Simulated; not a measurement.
## Optical response of CaMgBr4 (model structure)

What colour and refractive index does CaMgBr4 (model structure) have at this level of theory? The structure is a model built here, which may or may not match a known phase. It was built so: 1 of the 2 Ca atoms of the cell replaced by Mg in the P4_2/mnm structure of CaBr2.

Calculated with an electronic-structure code; DFT, PBE, plane-wave PAW, default files, scalar-relativistic, independent-particle optical response without local fields.

Most raw output is cut from this account.

### Step 1. Starting point

Symmetry: Cmmm, No. 65, orthorhombic system. The conventional cell has a = 9.264 Å, b = 9.264 Å, c = 4.214 Å, α = 90.00°, β = 90.00°, γ = 90.00°. Nearest to Br lie 2 Ca at 2.79 Å and 1 Mg at 2.80 Å. Br has 2 Mg at 2.79 Å and 1 Ca at 2.80 Å nearest. Nearest to Ca lie 6 Br at 2.79 to 2.80 Å. Nearest to Mg lie 6 Br at 2.79 to 2.80 Å. 1 of the 2 Ca atoms of the cell replaced by Mg in the P4_2/mnm structure of CaBr2. Farther neighbours and most contacts between anions are not listed.

### Step 2. Relaxation

Spectra hang on bond lengths, so the cell is first brought to its minimum.

This step: DFT, PBE, plane-wave PAW, default files, scalar-relativistic, relaxation.

The input, input.yaml:

```yaml
crystal:
  lattice:
    - [6.55036521, 0.0, 0.0]
    - [0.0, 6.55036521, 0.0]
    - [0.0, 0.0, 4.21404264]
  atoms:
    - { symbol: Br, position: [0.19771902, 0.80228098, 0.5] }
    - { symbol: Br, position: [0.30228098, 0.30228098, 0.0] }
    - { symbol: Br, position: [0.69771902, 0.69771902, 0.0] }
    - { symbol: Br, position: [0.80228098, 0.19771902, 0.5] }
    - { symbol: Ca, position: [0.0, 0.0, 0.0] }
    - { symbol: Mg, position: [0.5, 0.5, 0.5] }
kpoints:
  mp_grid: { grid: [4, 4, 5] }
scf:
  occupations: { method: fermi_dirac, width: 0.05 }
hamiltonian:
  xc: pbe
  pseudopotentials: { kind: paw }
output:
  forces: true
  stress: true
relax:
  f_tol: 0.02
  max_steps: 50
  cell: {}
```

Command:

```
$ dft run input.yaml --threads 2 --pin off --max-ram 5120MiB --backend cpu --events-out ev --progress --plain --runs-dir out
```

Run time: 36 s. Hardware: 2 threads of Arm Neoverse N1, shared host; peak memory 0.46 GiB.

Relaxation path:

| step | energy less that of the first step (eV) | largest force component (eV/Å) | pressure (GPa) | volume (Å³) |
| --- | --- | --- | --- | --- |
| 1 | 0.0000 | 0.6031 | 1.03 | 180.81 |
| 2 | -0.1134 | 0.4074 | -0.12 | 186.91 |
| 3 | -0.1951 | 0.0375 | -0.19 | 186.10 |
| 4 | -0.1966 | 0.0226 | -0.06 | 185.46 |
| 5 | -0.1974 | 0.0073 | 0.04 | 185.06 |
| 6 | -0.1976 | 0.0018 | 0.01 | 185.31 |
| 7* | -0.1978 | 0.0018 | 0.01 | 185.31 |

Relaxation steps marked * repeat the geometry before them on a plane-wave basis chosen anew for their cell, so energy and pressure can jump there.

Forces are held to the 8 operations that the run works with; a distortion that breaks them can't arise in this run.

| conventional cell, symmetrised | before | after | change |
| --- | --- | --- | --- |
| a (Å) | 9.264 | 9.427 | +1.8 % |
| b (Å) | 9.264 | 9.458 | +2.1 % |
| c (Å) | 4.214 | 4.157 | -1.4 % |
| volume (Å³/atom) | 30.14 | 30.89 | +2.5 % |

The atoms that moved most (Å, as changes of fractional coordinates times the final cell):

| atom | dx | dy | dz | length |
| --- | --- | --- | --- | --- |
| Br1 | 0.081 | -0.081 | 0.000 | 0.115 |
| Br4 | -0.081 | 0.081 | 0.000 | 0.115 |
| Br3 | -0.074 | -0.074 | 0.000 | 0.105 |
| Br2 | 0.074 | 0.074 | 0.000 | 0.105 |

The relaxation ends with a largest force component of 0.0018 eV/Å and a pressure of 0.01 GPa.

### Step 3. Ground state and bands

First the ground state: is it a metal or has it a gap?

This step: DFT, PBE, plane-wave PAW, default files, scalar-relativistic, ground state.

The input, input.yaml:

```yaml
crystal:
  lattice:
    - [6.6767943564, 0.0110816164, 0.0]
    - [0.0110816164, 6.6767943564, 0.0]
    - [0.0, 0.0, 4.1568835396]
  atoms:
    - { symbol: Br, position: [0.209887289, 0.790112711, 0.5] }
    - { symbol: Br, position: [0.3133759295, 0.3133759295, 0.0] }
    - { symbol: Br, position: [0.6866240705, 0.6866240705, 0.0] }
    - { symbol: Br, position: [0.790112711, 0.209887289, 0.5] }
    - { symbol: Ca, position: [0.0, 0.0, 0.0] }
    - { symbol: Mg, position: [0.5, 0.5, 0.5] }
kpoints:
  mp_grid: { grid: [4, 4, 6] }
  band_path:
    path:
      - [[0.0, 0.0, 0.0], [0.49834577, -0.49834577, 0.0], [0.0, -0.5, 0.0], [0.0, -0.5, -0.5], [0.49834577, -0.49834577, -0.5], [0.0, 0.0, -0.5], [0.0, 0.0, 0.0], [-0.5, -0.5, 0.0], [-0.49834577, -0.50165423, 0.0], [-0.49834577, -0.50165423, -0.5], [-0.5, -0.5, -0.5], [-0.5, -0.5, 0.0]]
      - [[0.0, 0.0, -0.5], [-0.5, -0.5, -0.5]]
    npoints: 5
scf:
  occupations: { method: fermi_dirac, width: 0.05 }
  n_extra_bands: 10
hamiltonian:
  xc: pbe
  pseudopotentials: { kind: paw }
output:
  forces: true
  stress: true
  populations: true
  write_bands: true
```

Elapsed: 18 s, on 2 threads; peak memory 0.52 GiB.

Read-outs, printed or worked out from the files:

```
free energy                  : -14883.7713 eV
Fermi energy                 : 4.019 eV
gap by band count            : 3.361 eV
electrons                    : 48
symmetry operations          : 8
pressure                     : 0.009210 GPa
gap on the k-mesh            : 3.361 eV
volume                       : 185.3 Å³
gap on the path              : 3.361 eV
least direct gap on the path : 3.361 eV
```

There is a gap, 3.36 eV on the path, so no carriers' term is needed. The cell is left with a pressure of 0.0 GPa after its relaxation.

The electronic bands at the labelled points (eV, zero at the Fermi level; v1 is the highest filled band, c1 the lowest empty one):

| point | v4 | v3 | v2 | v1 | c1 | c2 | c3 | c4 |
| --- | --- | --- | --- | --- | --- | --- | --- | --- |
| Γ | -2.27 | -2.02 | -2.00 | -1.69 | 1.67 | 2.86 | 3.86 | 3.88 |
| 0.40 of the way | -2.48 | -2.45 | -2.18 | -1.86 | 2.36 | 2.89 | 3.85 | 3.87 |
| X | -2.63 | -2.54 | -2.53 | -2.43 | 2.25 | 3.25 | 3.88 | 4.10 |
| 0.60 of the way | -2.74 | -2.51 | -2.25 | -2.12 | 2.50 | 3.16 | 3.77 | 3.79 |
| S | -2.70 | -2.50 | -2.17 | -2.01 | 2.73 | 3.00 | 3.56 | 3.74 |
| 0.60 of the way | -2.63 | -2.57 | -2.21 | -2.21 | 3.03 | 3.48 | 3.66 | 3.97 |
| R | -2.60 | -2.43 | -2.38 | -2.34 | 2.73 | 3.32 | 4.21 | 4.34 |
| 0.40 of the way | -2.57 | -2.40 | -2.35 | -2.26 | 2.72 | 3.35 | 3.77 | 4.34 |
| A | -2.40 | -2.32 | -2.30 | -2.10 | 2.80 | 3.15 | 3.41 | 3.99 |
| 0.40 of the way | -2.59 | -2.42 | -2.35 | -2.31 | 3.13 | 3.22 | 3.43 | 4.01 |
| Z | -2.72 | -2.67 | -2.67 | -2.44 | 3.51 | 3.59 | 3.70 | 3.89 |
| 0.40 of the way | -3.12 | -2.34 | -2.27 | -2.08 | 3.07 | 3.58 | 3.69 | 3.86 |
| Γ | -2.27 | -2.02 | -2.00 | -1.69 | 1.67 | 2.86 | 3.86 | 3.88 |
| 0.40 of the way | -2.54 | -2.32 | -2.14 | -1.88 | 2.02 | 3.13 | 3.77 | 3.90 |
| Y | -2.63 | -2.54 | -2.53 | -2.43 | 2.25 | 3.25 | 3.88 | 4.10 |
| 0.60 of the way | -2.63 | -2.54 | -2.53 | -2.43 | 2.25 | 3.25 | 3.88 | 4.10 |
| X1 | -2.63 | -2.54 | -2.53 | -2.43 | 2.25 | 3.25 | 3.88 | 4.10 |
| 0.40 of the way | -2.62 | -2.40 | -2.38 | -2.36 | 2.65 | 3.53 | 3.74 | 3.86 |
| A1 | -2.40 | -2.32 | -2.30 | -2.10 | 2.80 | 3.15 | 3.41 | 3.99 |
| 0.60 of the way | -2.40 | -2.32 | -2.30 | -2.10 | 2.80 | 3.15 | 3.41 | 3.99 |
| T | -2.40 | -2.32 | -2.30 | -2.10 | 2.80 | 3.15 | 3.41 | 3.99 |
| 0.60 of the way | -2.62 | -2.40 | -2.38 | -2.36 | 2.65 | 3.53 | 3.74 | 3.86 |
| Y | -2.63 | -2.54 | -2.53 | -2.43 | 2.25 | 3.25 | 3.88 | 4.10 |
| jump to Z | -2.72 | -2.67 | -2.67 | -2.44 | 3.51 | 3.59 | 3.70 | 3.89 |
| 0.40 of the way | -2.65 | -2.58 | -2.43 | -2.38 | 2.83 | 3.44 | 4.25 | 4.25 |
| T | -2.40 | -2.32 | -2.30 | -2.10 | 2.80 | 3.15 | 3.41 | 3.99 |

### Step 4. Spectrum

With the density converged, the vertical transitions are summed over the zone.

This step: DFT, PBE, plane-wave PAW, default files, scalar-relativistic, independent-particle optical response without local fields.

input.yaml, the sections that differ from step 3:

```yaml
kpoints:
  mp_grid: { grid: [4, 4, 6] }
scf:
  occupations: { method: fixed }
output:
  optics:
    e_range: [0, 25]
    de: 0.05
    sigma: 0.1
    nscf_kmesh: { grid: [4, 4, 6] }
    bands: auto
# crystal, hamiltonian: as in step 3
```

It took 2.9 min on 2 threads; peak memory 1.6 GiB.

This step gave:

```
electronic dielectric constant ε∞, mean over x, y and z (by symmetry where fewer were run)                                                          : 3.658
absorption onset, first axis (α over 10⁴ cm⁻¹, or the direct gap if that lies higher)                                                               : 3.694 eV
main peak of Im epsilon, first axis                                                                                                                 : 6.772 eV
centre of weight of the strongest loss peak in the window                                                                                           : 18.15 eV
photocurrent from vertical transitions in a film 500 nm thick on a perfect mirror (two passes), AM1.5G, no front reflection, all carriers collected : 0.2232 mA/cm²
least direct gap on the mesh                                                                                                                        : 3.361 eV
bands summed                                                                                                                                        : 121
spectra valid up to                                                                                                                                 : 33.45 eV
program's estimate of the k-sum error in Im epsilon                                                                                                 : 0.16 %
electrons in the f-sum                                                                                                                              : 37.74
```

The Im ε has structure finer than the step of the table below, so its rows give means over 0.5 eV, whole bins alone (the curve runs from 0 to 25 eV). Peaks (eV: height): E ∥ x or y 5.75: 4.77, 6.75: 6.06, 9.55: 4.14; E ∥ z 5.75: 6.98, 7.40: 6.63, 10.40: 4.12.

Table of Im ε by photon energy; means over each step:

| photon energy (eV) | E ∥ x or y | E ∥ z |
| --- | --- | --- |
| 3.0 | 0 | 0 |
| 3.5 | 0.0334 | 3.5e-4 |
| 4.0 | 0.410 | 0.115 |
| 4.5 | 0.620 | 0.242 |
| 5.0 | 1.44 | 0.953 |
| 5.5 | 3.13 | 4.71 |
| 6.0 | 4.21 | 4.77 |
| 6.5 | 4.89 | 4.27 |
| 7.0 | 5.23 | 5.36 |
| 7.5 | 4.89 | 5.85 |
| 8.0 | 4.35 | 5.19 |
| 8.5 | 3.18 | 4.48 |
| 9.0 | 3.40 | 3.66 |
| 9.5 | 3.94 | 3.35 |
| 10.0 | 3.67 | 3.43 |
| 10.5 | 3.42 | 3.78 |
| 11.0 | 3.02 | 3.25 |
| 11.5 | 2.49 | 2.56 |
| 12.0 | 2.27 | 1.85 |
| 12.5 | 1.83 | 1.47 |
| 13.0 | 1.63 | 1.27 |
| 13.5 | 1.25 | 1.16 |
| 14.0 | 1.11 | 0.992 |
| 14.5 | 0.983 | 0.808 |
| 15.0 | 0.925 | 0.719 |
| 15.5 | 0.829 | 0.842 |
| 16.0 | 0.776 | 0.741 |
| 16.5 | 0.685 | 0.659 |
| 17.0 | 0.615 | 0.644 |
| 17.5 | 0.585 | 0.653 |
| 18.0 | 0.520 | 0.556 |
| 18.5 | 0.481 | 0.443 |
| 19.0 | 0.452 | 0.408 |
| 19.5 | 0.412 | 0.355 |
| 20.0 | 0.332 | 0.321 |
| 20.5 | 0.303 | 0.276 |
| 21.0 | 0.295 | 0.251 |
| 21.5 | 0.248 | 0.251 |
| 22.0 | 0.200 | 0.219 |
| 22.5 | 0.180 | 0.180 |
| 23.0 | 0.174 | 0.147 |
| 23.5 | 0.160 | 0.133 |
| 24.0 | 0.143 | 0.139 |
| 24.5 | 0.153 | 0.220 |

The Re ε by photon energy:

| photon energy (eV) | E ∥ x or y | E ∥ z |
| --- | --- | --- |
| 0 | 3.63 | 3.72 |
| 1 | 3.68 | 3.77 |
| 2 | 3.84 | 3.93 |
| 3 | 4.19 | 4.27 |
| 4 | 4.98 | 5.11 |
| 5 | 6.59 | 7.47 |
| 6 | 4.34 | 3.09 |
| 7 | 2.40 | 3.88 |
| 8 | 1.16 | 1.72 |
| 9 | 1.74 | 0.441 |
| 10 | 0.325 | 0.519 |
| 11 | -0.459 | -0.691 |
| 12 | -0.661 | -0.947 |
| 13 | -0.445 | -0.481 |
| 14 | -0.274 | -0.404 |
| 15 | -0.0638 | 0.0551 |
| 16 | 0.00374 | 0.0370 |
| 17 | 0.130 | 0.174 |
| 18 | 0.196 | 0.117 |
| 19 | 0.277 | 0.266 |
| 20 | 0.327 | 0.339 |
| 21 | 0.423 | 0.450 |
| 22 | 0.499 | 0.503 |
| 23 | 0.623 | 0.620 |
| 24 | 0.764 | 0.813 |
| 25 | 1.10 | 1.00 |

The reflectivity at normal incidence has structure finer than the step of the table below, so its rows give means over 1 eV, whole bins alone (the curve runs from 0 to 25 eV). Peaks (eV: height): E ∥ x or y 5.7: 25.0, 6.8: 27.2, 12.0: 29.1, 13.2: 30.1; E ∥ z 5.8: 29.7, 7.5: 30.3, 8.2: 28.9, 11.7: 37.1.

Table of reflectivity at normal incidence by photon energy; means over each step:

| photon energy (eV) | E ∥ x or y (%) | E ∥ z (%) |
| --- | --- | --- |
| 1 | 9.90 | 10.3 |
| 2 | 10.5 | 10.9 |
| 3 | 11.9 | 12.1 |
| 4 | 14.6 | 14.8 |
| 5 | 18.9 | 21.7 |
| 6 | 22.6 | 23.4 |
| 7 | 24.7 | 25.8 |
| 8 | 23.7 | 27.1 |
| 9 | 18.8 | 24.7 |
| 10 | 24.4 | 23.1 |
| 11 | 26.7 | 30.9 |
| 12 | 27.3 | 34.4 |
| 13 | 27.7 | 28.6 |
| 14 | 24.2 | 25.8 |
| 15 | 19.8 | 17.7 |
| 16 | 17.3 | 15.9 |
| 17 | 14.5 | 12.6 |
| 18 | 12.0 | 13.8 |
| 19 | 9.53 | 10.3 |
| 20 | 7.77 | 7.36 |
| 21 | 5.13 | 4.59 |
| 22 | 3.35 | 3.24 |
| 23 | 1.64 | 1.65 |
| 24 | 0.627 | 0.467 |

Values under 1 per cm are given as 1. Absorption coefficient against photon energy:

| photon energy (eV) | E ∥ x or y (1/cm) | E ∥ z (1/cm) |
| --- | --- | --- |
| 0.00 | 1 | 1 |
| 1.00 | 1 | 1 |
| 2.00 | 1 | 1 |
| 3.00 | 1 | 1 |
| 4.00 | 38932 | 10924 |
| 5.00 | 1.3e5 | 55880 |
| 6.00 | 5.7e5 | 6.3e5 |
| 7.00 | 9.0e5 | 8.1e5 |
| 8.00 | 1.1e6 | 1.1e6 |
| 9.00 | 9.2e5 | 1.1e6 |
| 10.00 | 1.3e6 | 1.2e6 |
| 11.00 | 1.5e6 | 1.6e6 |
| 12.00 | 1.5e6 | 1.5e6 |
| 13.00 | 1.4e6 | 1.3e6 |
| 14.00 | 1.2e6 | 1.2e6 |
| 15.00 | 1.1e6 | 8.6e5 |
| 16.00 | 1.0e6 | 9.7e5 |
| 17.00 | 8.6e5 | 8.5e5 |
| 18.00 | 7.7e5 | 8.7e5 |
| 19.00 | 6.8e5 | 6.4e5 |
| 20.00 | 5.3e5 | 5.2e5 |
| 21.00 | 4.7e5 | 3.9e5 |
| 22.00 | 3.1e5 | 3.3e5 |
| 23.00 | 2.5e5 | 2.1e5 |
| 24.00 | 2.0e5 | 1.9e5 |
| 25.00 | 3.5e5 | 6.9e5 |

Refractive index n and extinction k against photon energy:

| photon energy (eV) | n, E ∥ x or y | k, E ∥ x or y | n, E ∥ z | k, E ∥ z |
| --- | --- | --- | --- | --- |
| 0 | 1.90 | 0 | 1.93 | 0 |
| 1 | 1.92 | 0 | 1.94 | 0 |
| 2 | 1.96 | 0 | 1.98 | 0 |
| 3 | 2.05 | 0 | 2.07 | 0 |
| 4 | 2.23 | 0.0960 | 2.26 | 0.0269 |
| 5 | 2.58 | 0.260 | 2.74 | 0.110 |
| 6 | 2.28 | 0.929 | 2.04 | 1.04 |
| 7 | 2.00 | 1.27 | 2.28 | 1.15 |
| 8 | 1.70 | 1.31 | 1.93 | 1.41 |
| 9 | 1.66 | 1.01 | 1.42 | 1.26 |
| 10 | 1.39 | 1.27 | 1.37 | 1.16 |
| 11 | 1.14 | 1.33 | 1.16 | 1.43 |
| 12 | 0.916 | 1.23 | 0.775 | 1.24 |
| 13 | 0.818 | 1.06 | 0.661 | 0.958 |
| 14 | 0.656 | 0.839 | 0.582 | 0.861 |
| 15 | 0.660 | 0.706 | 0.615 | 0.568 |
| 16 | 0.630 | 0.627 | 0.629 | 0.599 |
| 17 | 0.616 | 0.500 | 0.647 | 0.495 |
| 18 | 0.611 | 0.422 | 0.588 | 0.478 |
| 19 | 0.634 | 0.354 | 0.613 | 0.332 |
| 20 | 0.629 | 0.262 | 0.636 | 0.257 |
| 21 | 0.686 | 0.218 | 0.695 | 0.182 |
| 22 | 0.719 | 0.138 | 0.725 | 0.149 |
| 23 | 0.797 | 0.109 | 0.793 | 0.0908 |
| 24 | 0.878 | 0.0828 | 0.905 | 0.0773 |
| 25 | 1.06 | 0.137 | 1.04 | 0.271 |

Optical constants at common wavelengths, from n + ik = √ε:

| wavelength (nm) | n xy | k xy | R (%) xy | 1/α xy | n z | k z | R (%) z | 1/α z |
| --- | --- | --- | --- | --- | --- | --- | --- | --- |
| 1064 | 1.92 | 0.000 | 10.0 | over 1 mm | 1.95 | 0.000 | 10.3 | over 1 mm |
| 800 | 1.94 | 0.000 | 10.2 | over 1 mm | 1.96 | 0.000 | 10.5 | over 1 mm |
| 633 | 1.96 | 0.000 | 10.5 | over 1 mm | 1.98 | 0.000 | 10.8 | over 1 mm |
| 532 | 1.98 | 0.000 | 10.8 | over 1 mm | 2.00 | 0.000 | 11.2 | over 1 mm |
| 365 | 2.11 | 0.000 | 12.8 | 84 µm | 2.12 | 0.000 | 12.9 | over 1 mm |
| 308 | 2.24 | 0.099 | 14.7 | 248 nm | 2.27 | 0.031 | 15.0 | 782 nm |
| 193 | 2.45 | 0.913 | 23.0 | 17 nm | 2.42 | 0.796 | 21.4 | 19 nm |

Rows near the edge hang on the gap, which this functional as a rule makes too small, and phonon-assisted absorption is left out.

A film 1 µm thick would pass 80 % of daylight and look colourless in transmission (x = 0.314, y = 0.331).

The f-sum over the summed bands holds 37.7 of the cell's 48 electrons outside the frozen cores. Up to 25 eV the strength has a mean oscillator energy of 9.3 eV, well above the main peak, so higher transitions carry much of it.

### Step 5. Static response with local fields

A static field by perturbation theory: the induced potential is included, and the Born charges come with it.

This step: DFT, PBE, plane-wave PAW, default files, scalar-relativistic, static field response by perturbation theory with local fields.

Edit input.yaml of step 4 so:

```diff
@@ -19,8 +19,2 @@
   pseudopotentials: { kind: paw }
-output:
-  optics:
-    e_range: [0, 25]
-    de: 0.05
-    sigma: 0.1
-    nscf_kmesh: { grid: [4, 4, 6] }
-    bands: auto
+dielectric: {}
```

Elapsed: 2.7 min, on 2 threads; peak memory 1.4 GiB.

Read-outs, printed or worked out from the files:

```
electronic dielectric constant ε∞, mean over x, y and z (by symmetry where fewer were run) : 3.337
```

ε∞ with local fields:

```
 3.31 -0.03  0.00
-0.03  3.31  0.00
 0.00  0.00  3.39
```

Diagonal elements. Born, by row:

| atom | Z*xx (e) | Z*yy (e) | Z*zz (e) |
| --- | --- | --- | --- |
| Br1 | -1.201 | -1.201 | -1.231 |
| Br2 | -1.15 | -1.15 | -1.306 |
| Br3 | -1.15 | -1.15 | -1.306 |
| Br4 | -1.201 | -1.201 | -1.231 |
| Ca5 | 2.404 | 2.404 | 2.491 |
| Mg6 | 2.298 | 2.298 | 2.584 |

Mean Born charges are Br -1.21, Ca +2.43 and Mg +2.39, against formal valences of -1, +2 and +2. The largest lies a little above its ionic value.

### Step 6. Outcome

```json
{
  "gap on the path": "3.36 eV",
  "least direct gap on the path": "3.36 eV",
  "electronic dielectric constant ε∞, mean over x, y and z (by symmetry where fewer were run) (independent particles)": "3.66",
  "absorption onset, first axis (α over 10⁴ cm⁻¹, or the direct gap if that lies higher)": "3.69 eV",
  "main peak of Im epsilon, first axis": "6.77 eV",
  "centre of weight of the strongest loss peak in the window, first axis": "18.2 eV",
  "photocurrent from vertical transitions in a film 500 nm thick on a perfect mirror (two passes), AM1.5G, no front reflection, all carriers collected": "0.223 mA/cm²",
  "electronic dielectric constant ε∞, mean over x, y and z (by symmetry where fewer were run) (static response with local fields)": "3.34"
}
```

In words: At this level (PBE, independent particles) CaMgBr4 has a mean ε∞ = 3.66 (3.34 with local fields) and n = 1.91 at 1550 nm (E ∥ x); absorption sets in near 3.7 eV, and Im ε peaks at 6.8 eV (E ∥ x). The cell grew by 2.5 % in volume. The gap on the path is direct, 3.36 eV. The absorption coefficient passes 10⁴ cm⁻¹ at 3.69 eV, in the ultraviolet, so the visible is passed. The strongest loss structure up to 25 eV has its centre of weight at 18.2 eV; a free-electron gas of the 37.7 electrons in the f-sum would put its plasmon at 16.8 eV. Distinct maxima of Im ε, read by a parabola through the highest points, lie at 5.75 eV (4.8), 6.77 eV (6.1), 7.50 eV (5.1) and 9.55 eV (4.1) for E ∥ x or y. The f-sum over the summed bands holds 37.7 of the cell's 48 electrons outside the frozen cores. Up to 25 eV the strength has a mean oscillator energy of 9.3 eV, well above the main peak, so higher transitions carry much of it. A film 1 µm thick would pass 80 % of daylight and look colourless in transmission (x = 0.314, y = 0.331). In the base spectrum excitons and phonon-assisted transitions are missing, and so are local fields; PBE gaps are as a rule too small, which pulls the onset down and ε∞ up. In the base run ε includes the program's bounded estimate of what the bands above those summed add.

[Logs are printed without paths, hosts, clocks, repeated set-up lines and the standing remarks that a program may print on its own settings, such as how far it seeks lower states.]

[Hosts, paths, dates, database ids (printed as entryN), source tags and the programs' standing remarks are cut or masked in the printed files.]
